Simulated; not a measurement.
# Preparing P4Ru (P2_1/c) as a host crystal, part 2 of 2

Before any defect goes in: P4Ru (P2_1/c) at rest, and how it screens a charge.

Plane-wave PAW DFT, PBEsol; relaxation of the host's cell and atoms (the session's first sound run).

So far: The starting structure; Host cell relaxation.

### 3. Dielectric tensors of the host

The response to a uniform electric field gives the electronic dielectric tensor.

This step: plane-wave PAW DFPT, PBEsol; dielectric tensors, Born charges and zone-centre modes of the host.

Input file eps/input.yaml:

```yaml
crystal:
  lattice:
    - [4.6623474313, 0.0, 0.0018406698]
    - [0.0, 4.6579834043, 0.0]
    - [-1.1623544149, 0.0, 6.9887509794]
  atoms:
    - { symbol: P, position: [0.7876750338, 0.8084723625, 0.2518599492] }
    - { symbol: P, position: [0.2123249662, 0.3084723625, 0.2481400508] }
    - { symbol: P, position: [0.2123249662, 0.1915276375, 0.7481400508] }
    - { symbol: P, position: [0.7876750338, 0.6915276375, 0.7518599492] }
    - { symbol: P, position: [0.622175715, 0.3479025231, 0.9123528168] }
    - { symbol: P, position: [0.377824285, 0.8479025231, 0.5876471832] }
    - { symbol: P, position: [0.377824285, 0.6520974769, 0.0876471832] }
    - { symbol: P, position: [0.622175715, 0.1520974769, 0.4123528168] }
    - { symbol: Ru, position: [0.0, 0.5, 0.5] }
    - { symbol: Ru, position: [0.0, 0.0, 0.0] }
basis:
  ecutwfc: 420
hamiltonian:
  xc: pbesol
kpoints:
  mp_grid: { grid: [5, 5, 4] }
scf:
  occupations: { method: fixed }
  max_iter: 100
phonons:
  method: dfpt
  dielectric: true
  rigid_motions: translations
```

Command:

```
> dft run input.yaml --threads 2 --pin off --max-ram 3768MiB --backend cpu --events-out ev --progress --plain --runs-dir out
```

Numbers of over 12 decimals in the logs are rounded to 6 here.

What it wrote:

```text
[...]
Crystal: 10 atoms, lattice volume = 151.786 Å³
Basis set: ecut = 420 eV, 2949 PW (Γ), exchange–correlation on 64×64×96 points (8 copies of the dense FFT grid, shifted against one another)
Bands: 46, of which v1, the nominal top of the filled ones, is band 36 counted from 1 (35 counted from 0)
Symmetry: 4 space group operations
k-points: 51 of 100 (irreducible under 1 space group operation, time reversal used)
[...]
SCF iter   1: F=—  HF=-17558.439626 eV  |F-HF|=—  |Δ(HF+E_count)|=         —  Δρ=6.37e-3  dr2=3.28e-2  ethr=1.77e-3  ⟨swp⟩=5.4  Hψ=9432  notcnv=0  defer=381
[...]
SCF iter   9: F=-17558.432755 eV  HF=-17558.432755 eV  |F-HF|=4.37e-11  |Δ(HF+E_count)|=  8.95e-10  Δρ=1.80e-7  dr2=7.03e-11  ethr=1.00e-12  ⟨swp⟩=17.6  Hψ=20118  notcnv=0
SCF 1 converged in 9 iterations: F = -17558.432755 eV  dr2 = 7.03e-11
[...]
NSCF: frozen V_eff on 8 k-points
DFPT response loops at Γ: preconditioner auto → Resta (q_TF=auto, 2.409 Å⁻¹)  ε∞=8.7 (no band partly filled); β = 1.00, the filter's whole step (`scf.mixing.beta` (0.50) is not read by the response loops at its default; [...]
── the response to a field inside a basis, on 6×6×4 k-points: an SCF that follows is theirs, and a resumed run solves both again ──
Bands: 37, of which v1, the nominal top of the filled ones, is band 36 counted from 1 (35 counted from 0)
k-points: 36 of 144
[...]
Eigensolver: Dense (36 Hₖ)
SCF iter   1: F=—  HF=-17558.285683 eV  |F-HF|=—  |Δ(HF+E_count)|=         —  Δρ=3.64e-4  dr2=7.93e-5  ethr=1.00e-1
[...]
SCF iter   5: F=-17558.285688 eV  HF=-17558.285688 eV  |F-HF|=3.84e-9  |Δ(HF+E_count)|=   5.99e-8  Δρ=2.56e-6  dr2=1.07e-8  ethr=4.73e-10
SCF 1 converged in 5 iterations: F = -17558.285688 eV  dr2 = 1.07e-8
[...]
WARN: field response: ε∞ stands inside a basis, on 6×6×4 points; [...]
SCF converged after 9 iterations
Free energy (F): -17558.432755 eV
[...]
Internal energy: -17558.432755 eV  (E = F + TS)
E sigma→0 (E₀):  -17558.432755 eV
Fermi energy:    11.811035 eV
[...]
--- Band table (eV; the first three rows and the last of 51) ---
[...]
[... further k-points left out ...]
--- Phonons (Γ-DFPT): 9 representative perturbations + reference, on 51 of 100 k-points (Σ response iterations 30) ---
  k mesh reduced under 1 symmetry operation, with k and −k counted as one. Each operation leaves every solved perturbation unchanged. A smaller set is not considered because the run solves the response to a homogeneous field
  ASR residual: 3.281e-4 → 0.000e0 eV/Å²; symmetrization residual: 6.503e-6 eV/Å²
  ASR residual per site (eV/Å²): 3.86e-5 3.86e-5 3.86e-5 3.86e-5 3.68e-5 3.68e-5 3.68e-5 3.68e-5 3.28e-4 3.28e-4
  Γ frequencies (cm⁻¹): 0.00 0.00 0.00 185.75 185.80 195.22 197.79 227.77 233.12 239.12 246.96 261.90 285.55 294.92 295.20 298.53 358.49 366.73 369.96 383.77 391.36 443.73 447.52 473.20 477.66 482.55 494.49 500.95 507.26 513.69
  ε∞ (high-frequency dielectric tensor):
       18.162036    -0.000000     0.499041
       -0.000000    19.605126    -0.000000
        0.499041    -0.000000    18.245697
  ε⁰ (static dielectric tensor: ions relaxed, cell fixed):
       23.638538     0.000000     0.683202
        0.000000    24.710705    -0.000000
        0.683202    -0.000000    21.716573
  ε⁰ − ε∞ (ionic part):
        5.476502     0.000000     0.184161
        0.000000     5.105579    -0.000000
        0.184161    -0.000000     3.470876
  softest optical mode at Γ: 185.75 cm⁻¹; the repairs (sum rule, projections) moved no ω² at Γ by more than (1.63 cm⁻¹)²
  Born effective charges Z* (e; rows j = field, columns β = displacement):
    site 0:
         1.60647   -0.13570   -0.01081
         0.00243    1.43212   -0.14586
         0.26003   -0.02786    1.99742
    site 1:
         1.60647    0.13570   -0.01081
        -0.00243    1.43212    0.14586
         0.26003    0.02786    1.99742
    site 2:
         1.60647   -0.13570   -0.01081
         0.00243    1.43212   -0.14586
         0.26003   -0.02786    1.99742
    site 3:
         1.60647    0.13570   -0.01081
        -0.00243    1.43212    0.14586
         0.26003    0.02786    1.99742
    site 4:
         1.43489    0.12498   -0.14914
         0.43350    1.29427    0.15531
        -0.09371    0.04630    0.49736
    site 5:
         1.43489   -0.12498   -0.14914
        -0.43350    1.29427   -0.15531
        -0.09371   -0.04630    0.49736
    site 6:
         1.43489    0.12498   -0.14914
         0.43350    1.29427    0.15531
        -0.09371    0.04630    0.49736
    site 7:
         1.43489   -0.12498   -0.14914
        -0.43350    1.29427   -0.15531
        -0.09371   -0.04630    0.49736
    site 8:
        -6.08271   -0.08793    0.31989
         0.37048   -5.45279    0.48870
        -0.33263   -0.62829   -4.98956
    site 9:
        -6.08271    0.08793    0.31989
        -0.37048   -5.45279   -0.48870
        -0.33263    0.62829   -4.98956
  Z* charge neutrality: 3.425e-2 e pre-enforcement
  solved inside a basis spanned on kpoints, on 6×6×4 k-points, its susceptibility summed on 10×10×6: ε∞ is read to err by 1.3e-1, Z* by 6.1e-2 e (field_mesh: kpoints solves on kpoints); Z* is corrected for what the basis lacks
  optical modes at Γ without the LO–TO term, one row a degenerate level:
      ω (cm⁻¹)  modes    IR ((D/Å)²/amu)
        185.75      1             1.6118
        185.80      1             0.6828
        195.22      1             0.0000
        197.79      1             2.6794
        227.77      1             0.0000
        233.12      1             3.9504
        239.12      1             4.4670
        246.96      1             7.1014
        261.90      1            11.3674
        285.55      1             0.0000
        294.92      1             0.6031
        295.20      1             0.0000
        298.53      1            21.2013
        358.49      1             0.0000
        366.73      1            12.0047
        369.96      1            10.5338
        383.77      1             0.0000
        391.36      1             0.0000
        443.73      1             0.0000
        447.52      1             0.2258
        473.20      1             4.0724
        477.66      1             0.0000
        482.55      1             0.0000
        494.49      1             0.4303
        500.95      1             0.0000
        507.26      1             0.0000
        513.69      1             0.0000
  optical modes at Γ + LO–TO along q̂ = [1.0000, 0.0000, 0.0000]:
      ω (cm⁻¹)  modes    IR ((D/Å)²/amu)
        185.75      1             1.6118
        186.67      1             0.3142
        195.22      1             0.0000
        197.79      1             2.6794
        227.77      1             0.0000
        233.12      1             3.9504
        239.12      1             4.4670
        250.78      1             5.3893
        265.13      1             7.3609
        285.55      1             0.0000
        294.92      1             0.6031
        295.20      1             0.0000
        328.93      1            26.6351
        358.49      1             0.0000
        366.73      1            12.0047
        370.45      1            10.9595
        383.77      1             0.0000
        391.36      1             0.0000
        443.73      1             0.0000
        447.52      1             0.2258
        473.39      1             4.1333
        477.66      1             0.0000
        482.55      1             0.0000
        494.89      1             0.5972
        500.95      1             0.0000
        507.26      1             0.0000
        513.69      1             0.0000
  optical modes at Γ + LO–TO along q̂ = [0.0000, 1.0000, 0.0000]:
      ω (cm⁻¹)  modes    IR ((D/Å)²/amu)
        185.80      1             0.6828
        187.40      1             0.4421
        195.22      1             0.0000
        201.46      1             1.4628
        227.77      1             0.0000
        235.33      1             0.3841
        246.96      1             7.1014
        249.24      1             7.5221
        261.90      1            11.3674
        285.55      1             0.0000
        295.20      1             0.0000
        295.71      1             0.6914
        298.53      1            21.2013
        358.49      1             0.0000
        369.96      1            10.5338
        379.57      1            14.6918
        383.77      1             0.0000
        391.36      1             0.0000
        443.73      1             0.0000
        447.74      1             0.3481
        473.20      1             4.0724
        477.66      1             0.0000
        482.55      1             0.0000
        494.49      1             0.4303
        500.95      1             0.0000
        507.26      1             0.0000
        513.69      1             0.0000
  optical modes at Γ + LO–TO along q̂ = [0.0000, 0.0000, 1.0000]:
      ω (cm⁻¹)  modes    IR ((D/Å)²/amu)
        185.75      1             1.6118
        185.86      1             0.6626
        195.22      1             0.0000
        197.79      1             2.6794
        227.77      1             0.0000
        233.12      1             3.9504
        239.12      1             4.4670
        248.53      1             7.0274
        273.34      1             9.0833
        285.55      1             0.0000
        294.92      1             0.6031
        295.20      1             0.0000
        298.54      1            21.0694
        358.49      1             0.0000
        366.73      1            12.0047
        381.20      1            11.7559
        383.77      1             0.0000
        391.36      1             0.0000
        443.73      1             0.0000
        447.52      1             0.2258
        476.85      1             5.3613
        477.66      1             0.0000
        482.55      1             0.0000
        494.49      1             0.4296
        500.95      1             0.0000
        507.26      1             0.0000
        513.69      1             0.0000
```

Run time: 10 min. Hardware: 2 threads of Arm Neoverse V2, shared host; peak memory 1.9 GiB; 14 min of CPU time.

Electronic dielectric tensor:

```
18.16  0.00  0.50
 0.00 19.61  0.00
 0.50  0.00 18.25
```

Static dielectric tensor:

```
23.64  0.00  0.68
 0.00 24.71  0.00
 0.68  0.00 21.72
```

The principal values of the electronic dielectric tensor are 17.70, 18.70 and 19.61. The principal values of the static dielectric tensor are 21.50, 23.86 and 24.71.

### 4. Results

```yaml
primitive_cell_vectors_lengths: 4.662, 4.658, 7.085 Å
electronic_dielectric_constant: principal values (17.70, 18.70, 19.61)
static_dielectric_constant: principal values (21.50, 23.86, 24.71)
gap_on_the_k_mesh_of_the_response_run_pbesol: 0.80 eV
```

First to last step the energy falls by 0.051 eV, across changes of basis; the largest move, 0.020 Å, is that of P8 and 3 other atoms alike. The k-mesh can miss the band edges, so this gap is an upper bound at this level. All at zero temperature.

[Logs are printed without paths, hosts, clocks, repeated set-up lines and the standing remarks that a program may print on its own settings, such as how far it seeks lower states.]

[Hosts, paths, dates, database ids (printed as entryN), source tags and the programs' standing remarks are cut or masked in the printed files.]

[Runs of the host that timed out are not shown.]

[For some hosts the program warned that the k-mesh of the response run may be too coarse for force constants and the static dielectric constant; such warnings are not always shown.]
